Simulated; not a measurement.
# Tuning the hybrid under G0W0: GaCuSe2 (I-42d)

Wanted: the sensitivity of G0W0 for GaCuSe2 (I-42d) to the exact-exchange fraction.

Main program and level: unnamed code; G0W0 on a series of starts, plane waves, PAW.

**Experimental background.**

- Gap 1.72 eV: thermal gap from intrinsic conductivity perpendicular to c, 380-530 K; temperature-dependent electrical conductivity; bulk crystal (n-type Bridgman-grown single crystal) (“Growth and anisotropy of transport properties of CuGaSe2 single crystals”, 2018, pmc:6251020).

- Gap 1.7 eV: thermal gap from Hall coefficient in intrinsic region, perpendicular to c; temperature-dependent Hall effect; bulk crystal (n-type Bridgman-grown single crystal) (“Growth and anisotropy of transport properties of CuGaSe2 single crystals”, 2018, pmc:6251020).

Most raw output is cut from this account.

In doubt: one-shot GW on d or f shells is unsure, so the values of those runs are not to be relied on; masses and optical values from hybrid runs of this build are listed as unsure, which bears on the screening that GW takes from such a start.

## 1. Set-up

The structure is tetragonal, space group I-42d (No. 122). The conventional cell has a = 5.619 Å, b = 5.619 Å, c = 11.026 Å, α = 90.00°, β = 90.00°, γ = 90.00°. Ga has 4 Se at 2.42 Å nearest. Nearest to Cu lie 4 Se at 2.42 Å. Nearest to Se lie 2 Ga at 2.42 Å and 2 Cu at 2.42 Å. Farther neighbours and most contacts between anions are not listed.

The cell and positions come from the Crystallography Open Database and are kept as given unless a step says otherwise.

## 2. Start PBE

Now the one-shot GW correction: screening in the RPA, then the self-energy of the levels asked for. This step takes PAW set soft_1 files.

This step: G0W0 on PBE, plane waves, PAW; PAW set soft_1.

Contents of input.yaml:

```yaml
crystal:
  lattice:
    - [-2.80955, 2.80955, 5.513]
    - [2.80955, -2.80955, 5.513]
    - [2.80955, 2.80955, -5.513]
  atoms:
    - { symbol: Ga, position: [0.5, 0.5, 0.0] }
    - { symbol: Ga, position: [0.25, 0.75, 0.5] }
    - { symbol: Cu, position: [0.0, 0.0, 0.0] }
    - { symbol: Cu, position: [0.75, 0.25, 0.5] }
    - { symbol: Se, position: [0.375, 0.37562, 0.50062] }
    - { symbol: Se, position: [0.62438, 0.125, 0.99938] }
    - { symbol: Se, position: [0.875, 0.87438, 0.49938] }
    - { symbol: Se, position: [0.12562, 0.625, 0.00062] }
kpoints:
  mp_grid: { grid: [4, 4, 4] }
hamiltonian:
  xc: pbe
  pseudopotentials: { kind: paw, paw: { folder: soft_1 } }
scf:
  occupations: { method: fixed }
gw:
  n_empty_bands: 726
  ecut_chi: 150.0
  qp_bands: [v2, c2]
  qp_kpoints: band_edges
  screening: { model: contour_deformation }
```

Started as:

```bash
$ dft run input.yaml --threads 2 --pin off --max-ram 73728MiB --backend cuda --events-out ev --progress --plain --runs-dir out --devices 1 --max-vram 13GiB
```

Wall time 2.2 min (1 × NVIDIA H100 80GB HBM3 (shared by 6 runs) with 2 threads of AMD EPYC 7R13 (Zen 3), shared host); peak memory 3.3 GiB.

Numbers from this step:

- bands summed: 790
- RPA ε∞ on this mesh (eigenvalues): 45.69, 45.69, 136.1
- plane waves in the screening matrix: 727
- q-points in the mesh: 64
- G0W0 gap on the mesh: 0.6940 eV
- k of the valence top: 0, 0, 0
- k of the conduction bottom: 0, 0, 0
- starting gap on the mesh: 0.2316 eV
- Z at the valence top: 0.6656
- Z at the conduction bottom: 0.7270
- least direct G0W0 gap on the computed points: 0.6940 eV

The gap on the mesh goes from 0.23 eV to 0.69 eV, a correction of +0.46 eV. Between the two edge states, bare exchange in place of the xc potential would open the gap by 8.64 eV, and correlation takes back 8.18 eV.

## 3. Start PBE with 5 % exact exchange

The share of exact exchange in the start is moved, to follow start and result together. These starts are built on PBE, whatever the semilocal base run was.

This step: G0W0 on PBE (exact-exchange fraction 0.05), plane waves, PAW; PAW set soft_1.

Changes to input.yaml since step 2:

```diff
@@ -17,3 +17,3 @@
 hamiltonian:
-  xc: pbe
+  xc: { exchange: pbe, correlation: pbe, exx: { coeff: 0.05 } }
   pseudopotentials: { kind: paw, paw: { folder: soft_1 } }
```

It took 3.8 min on 1 × NVIDIA H100 80GB HBM3 (shared by 6 runs) with 2 threads; peak memory 3.8 GiB.

This step gave:

| Quantity | Value |
| --- | --- |
| bands summed | 790 |
| RPA ε∞ on this mesh (eigenvalues) | 15.01, 15.01, 20.12 |
| plane waves in the screening matrix | 727 |
| q-points in the mesh | 64 |
| G0W0 gap on the mesh | 0.9153 eV |
| k of the valence top | 0, 0, 0 |
| k of the conduction bottom | 0, 0, 0 |
| starting gap on the mesh | 0.5729 eV |
| Z at the valence top | 0.7002 |
| Z at the conduction bottom | 0.7593 |
| least direct G0W0 gap on the computed points | 0.9153 eV |

Against the run with 4×4×4 mesh, 726 empty bands, screening to 150 eV, PAW set soft_1 files on PBE, the gap moves by +0.22 eV, while the start moved by +0.34 eV.

## 4. Start PBE with 20 % exact exchange

This step: G0W0 on PBE (exact-exchange fraction 0.2), plane waves, PAW; PAW set soft_1.

Changes to input.yaml since step 3:

```diff
@@ -17,3 +17,3 @@
 hamiltonian:
-  xc: { exchange: pbe, correlation: pbe, exx: { coeff: 0.05 } }
+  xc: { exchange: pbe, correlation: pbe, exx: { coeff: 0.2 } }
   pseudopotentials: { kind: paw, paw: { folder: soft_1 } }
```

Run time: 3.7 min. Hardware: 1 × NVIDIA H100 80GB HBM3 (shared by 6 runs) with 2 threads; peak memory 3.7 GiB.

This step gave:

* bands summed: 790
* RPA ε∞ on this mesh (eigenvalues): 6.697, 6.697, 6.809
* plane waves in the screening matrix: 727
* G0W0 gap on the mesh: 1.436 eV
* k of the valence top: 0, 0, 0
* k of the conduction bottom: 0, 0, 0
* starting gap on the mesh: 1.667 eV
* least direct G0W0 gap on the computed points: 1.436 eV

Against the run with 4×4×4 mesh, 726 empty bands, screening to 150 eV, PAW set soft_1 files on PBE with 5 % exact exchange, the gap moves by +0.52 eV, while the start moved by +1.09 eV.

## 5. Start PBE with 50 % exact exchange

This step: G0W0 on PBE (exact-exchange fraction 0.5), plane waves, PAW; PAW set soft_1.

Changes to input.yaml since step 4:

```diff
@@ -17,3 +17,3 @@
 hamiltonian:
-  xc: { exchange: pbe, correlation: pbe, exx: { coeff: 0.2 } }
+  xc: { exchange: pbe, correlation: pbe, exx: { coeff: 0.5 } }
   pseudopotentials: { kind: paw, paw: { folder: soft_1 } }
```

The job ended after 3.6 min (1 × NVIDIA H100 80GB HBM3 (shared by 6 runs) with 2 threads; peak memory 3.7 GiB).

This step gave:

```
bands summed                                 : 790
RPA ε∞ on this mesh (eigenvalues)            : 4.231, 4.231, 4.232
plane waves in the screening matrix          : 727
G0W0 gap on the mesh                         : 2.332 eV
k of the valence top                         : 0, 0, 0
k of the conduction bottom                   : 0, 0, 0
starting gap on the mesh                     : 4.045 eV
least direct G0W0 gap on the computed points : 2.332 eV
```

Against the run with 4×4×4 mesh, 726 empty bands, screening to 150 eV, PAW set soft_1 files on PBE with 20 % exact exchange, the gap moves by +0.90 eV, while the start moved by +2.38 eV.

## 6. Start PBE with 60 % exact exchange

This step: G0W0 on PBE (exact-exchange fraction 0.6), plane waves, PAW; PAW set soft_1.

Changes to input.yaml since step 5:

```diff
@@ -17,3 +17,3 @@
 hamiltonian:
-  xc: { exchange: pbe, correlation: pbe, exx: { coeff: 0.5 } }
+  xc: { exchange: pbe, correlation: pbe, exx: { coeff: 0.6 } }
   pseudopotentials: { kind: paw, paw: { folder: soft_1 } }
```

Run time: 4.3 min. Hardware: 1 × NVIDIA H100 80GB HBM3 (shared by 6 runs) with 2 threads; peak memory 3.7 GiB; 5.1 min of CPU time.

This step gave:

- bands summed: 790
- RPA ε∞ on this mesh (eigenvalues): 3.846, 3.846, 3.847
- plane waves in the screening matrix: 727
- G0W0 gap on the mesh: 2.622 eV
- k of the valence top: 0, 0, 0
- k of the conduction bottom: 0, 0, 0
- starting gap on the mesh: 4.869 eV
- least direct G0W0 gap on the computed points: 2.622 eV

Against the run with 4×4×4 mesh, 726 empty bands, screening to 150 eV, PAW set soft_1 files on PBE with 50 % exact exchange, the gap moves by +0.29 eV, while the start moved by +0.82 eV.

## 7. Start PBE with 75 % exact exchange

This step: G0W0 on PBE (exact-exchange fraction 0.75), plane waves, PAW; PAW set soft_1.

Changes to input.yaml since step 6:

```diff
@@ -17,3 +17,3 @@
 hamiltonian:
-  xc: { exchange: pbe, correlation: pbe, exx: { coeff: 0.6 } }
+  xc: { exchange: pbe, correlation: pbe, exx: { coeff: 0.75 } }
   pseudopotentials: { kind: paw, paw: { folder: soft_1 } }
```

The job ended after 4.1 min (1 × NVIDIA H100 80GB HBM3 (shared by 6 runs) with 2 threads; peak memory 3.8 GiB).

This step gave:

* bands summed: 790
* RPA ε∞ on this mesh (eigenvalues): 3.414, 3.414, 3.416
* plane waves in the screening matrix: 727
* G0W0 gap on the mesh: 3.046 eV
* k of the valence top: 0, 0, 0
* k of the conduction bottom: 0, 0, 0
* starting gap on the mesh: 6.122 eV
* least direct G0W0 gap on the computed points: 3.046 eV

Against the run with 4×4×4 mesh, 726 empty bands, screening to 150 eV, PAW set soft_1 files on PBE with 60 % exact exchange, the gap moves by +0.42 eV, while the start moved by +1.25 eV.

## 8. Start Hartree-Fock

This step: G0W0 on Hartree-Fock, plane waves, PAW; PAW set soft_1.

Changes to input.yaml since step 7:

```diff
@@ -17,3 +17,3 @@
 hamiltonian:
-  xc: { exchange: pbe, correlation: pbe, exx: { coeff: 0.75 } }
+  xc: hf
   pseudopotentials: { kind: paw, paw: { folder: soft_1 } }
```

The job ended after 4.4 min (1 × NVIDIA H100 80GB HBM3 (shared by 6 runs) with 2 threads; peak memory 3.7 GiB; 5.2 min of CPU time).

This step gave:

```
bands summed                                 : 790
RPA ε∞ on this mesh (eigenvalues)            : 2.895, 2.895, 2.896
plane waves in the screening matrix          : 727
G0W0 gap on the mesh                         : 3.717 eV
k of the valence top                         : 0, 0, 0
k of the conduction bottom                   : 0, 0, 0
starting gap on the mesh                     : 8.307 eV
least direct G0W0 gap on the computed points : 3.717 eV
```

Against the run with 4×4×4 mesh, 726 empty bands, screening to 150 eV, PAW set soft_1 files on PBE with 75 % exact exchange, the gap moves by +0.67 eV, while the start moved by +2.19 eV.

## 9. The series

All with 4×4×4 mesh, 726 empty bands, screening to 150 eV, PAW set soft_1 files. The hybrids mix exact exchange into PBE; the row at zero is PBE, and that at one is Hartree-Fock, without correlation. Times are wall times on 1 × NVIDIA H100 80GB HBM3 (shared by 6 runs) with 2 threads of AMD EPYC 7R13 (Zen 3), shared host, good to a factor of about two.

```csv
exact-exchange fraction,starting gap (eV),G0W0 gap (eV),shift (eV),mean RPA ε∞,time
0,0.23,0.69,+0.46,75.82,2.2 min
0.05,0.57,0.92,+0.34,16.71,3.8 min
0.2,1.67,1.44,−0.23,6.73,3.7 min
0.5,4.04,2.33,−1.71,4.23,3.6 min
0.6,4.87,2.62,−2.25,3.85,4.3 min
0.75,6.12,3.05,−3.08,3.41,4.1 min
1,8.31,3.72,−4.59,2.90,4.4 min
```

The parts of the quasiparticle energy at the two band edges (eV; QP = start + Σx + Σc − Vxc):

```csv
run,edge,start,Σx,Σc,Vxc,Z,QP
PBE,valence top,8.54,-31.69,4.60,-26.75,0.67,8.20
PBE,conduction bottom,8.77,-11.19,-3.57,-14.89,0.73,8.90
Hartree-Fock,valence top,5.30,-22.69,1.58,-22.66,0.88,6.86
Hartree-Fock,conduction bottom,13.61,-8.89,-3.06,-8.92,0.89,10.58
```

For a hybrid start, Vxc holds its share of exact exchange.

## 10. Summary of results

- PBE: start 0.23 eV, G0W0 0.69 eV
- PBE with 5 % exact exchange: start 0.57 eV, G0W0 0.92 eV
- PBE with 20 % exact exchange: start 1.67 eV, G0W0 1.44 eV
- PBE with 50 % exact exchange: start 4.04 eV, G0W0 2.33 eV
- PBE with 60 % exact exchange: start 4.87 eV, G0W0 2.62 eV
- PBE with 75 % exact exchange: start 6.12 eV, G0W0 3.05 eV
- Hartree-Fock: start 8.31 eV, G0W0 3.72 eV
- known limits: not at the basis limit; mesh may overstate the screening; d shell near the gap, gap tends to lie low; no spin-orbit coupling; coarse k mesh

What this shows: From 0 to 1 the starting gap changes by +8.08 eV and the G0W0 gap by +3.02 eV, while the mean ε∞ goes from 75.82 to 2.90. Against experiment, by G0W0@PBE: the gap of 0.69 eV lies −1.03 eV from the measured 1.72 eV (transport, 2018); the gap of 0.69 eV lies −1.01 eV from the measured 1.7 eV (transport, 2018). The fundamental gap at the top of the series is 3.72 eV. These are gaps on a coarse mesh. The calculation has static nuclei and no excitons; a measured gap holds zero-point and thermal motion, which mostly lowers it. Bands and cutoff are finite, so the gap is not at the basis limit. The miss can reach some tenths of an eV and take either sign; the mesh is an error of its own. The 4×4×4 mesh is coarse for this cell (its supercell is 27 Å along the shortest edge). The RPA ε∞ on it, from the PBE start, is 45.69 and 136.09; such meshes misread the long-range screening, most where the gap is narrow. The program warns that the mesh is coarse for exact exchange, which bears on the hybrid start's gap. For the PBE start: The RPA ε∞ on this mesh reaches over 25; with a narrow direct gap a coarse mesh can overstate it, and the correction is then too small. A d shell, filled or nearly so, lies near the gap. One-shot GW converges very slowly in bands there, not always from below, and on a semilocal start the gap tends to come out low; starts rich in exact exchange can overshoot instead. The many-body steps are scalar-relativistic: spin-orbit coupling is not in them.

[Paths, hosts, dates, memory and timing lines, banners, echoed tables and standing remarks are left out of the program output.]

[Logs are printed without paths, hosts, clocks, repeated set-up lines and the standing remarks that a program may print on its own settings, such as how far it seeks lower states.]

[Runs of the session that timed out or met a known fault of the program may be left out.]

[Cells called generated may have been cut or substituted from an entry of the Crystallography Open Database or the Materials Project.]

[Hosts, paths, dates, database ids (printed as entryN), source tags and the programs' standing remarks are cut or masked in the printed files.]
